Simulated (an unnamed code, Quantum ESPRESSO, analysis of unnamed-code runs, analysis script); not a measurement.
Entries from a set of simulations; values are calculated unless marked as measured.

**H_i in SnO2 (P4_2/mnm): levels and formation energies (Quantum ESPRESSO)**

The cell holds 73 atoms: 24 Sn, 48 O and 1 H. Cell: a = 9.545 Å, b = 9.545 Å, c = 9.642 Å, α = 90.0°, β = 90.0°, γ = 90.0°. It derives from SnO2 (space group P4_2/mnm). Nearest the centre at fractional (0.477, 0.523, 0.500): O28 at 1.07 Å, O45 at 1.61 Å, Sn68 at 1.71 Å, Sn62 at 1.71 Å, H73 at 1.73 Å, O71 at 2.61 Å, O65 at 2.61 Å, O12 at 2.62 Å.

- method: Quantum ESPRESSO plane-wave DFT, PBEsol, GBRV 1.5 PBEsol potentials; relaxation of all atoms of a defect supercell (and 2 further levels or steps)
- program: Quantum ESPRESSO 7.5 and analysis script
- settings of one run: k points one point (1/4, 1/4, 1/4), cutoff 544.228 eV, 317 bands, valence H: 1.0, O: 6.0, Sn: 14.0 e, potential kinds H: us, O: us, Sn: us, pp set GBRV 1.5 PBEsol, ecut scale 0.9, cell from relaxed with Quantum ESPRESSO at this level in an earlier run
- cost: 3 runs, 40 min in all on 4 MPI ranks of Intel Xeon Platinum 8375C at 2.90GHz (Ice Lake), shared host (the runs of this entry)
- notes: The program’s warnings: the system is metallic, specify occupations. Of the steps between neighbouring charges, (+1/0) (1.87 eV) and (0/−1) (2.10 eV) lie outside the gap. Where such a step puts a carrier into a host band, it costs more at these k-points than at the band edge (no band-filling term is applied), and its value means little; where the carrier stays bound, the too small gap or a large relaxation puts the step outside. Keep in mind: one k-point off the zone centre stands for the whole zone; the host was not tested for a distortion of lower energy; PBEsol makes the gap too small and tends to spread out bound carriers; spin–orbit coupling, which can matter with heavy atoms, is left out.
- gap of the host: 0.90 eV
- formation energy at charge plus 1, Fermi level at the valence top, the exchanged atoms from their elements: -1.70 eV

With Quantum ESPRESSO, H_i has no stable level inside the gap between charges −1 and +1 (the lowest state changes at (+1/0) 1.87 and (0/−1) 2.10 eV), in a gap of 0.90 eV. The largest correction, 0.167 eV at charge +1, is 0.174 eV from the point charge and -0.007 eV from the shift.

[Hosts, paths, dates, database ids (printed as entryN), source tags and the programs' standing remarks are cut or masked in the printed files.]
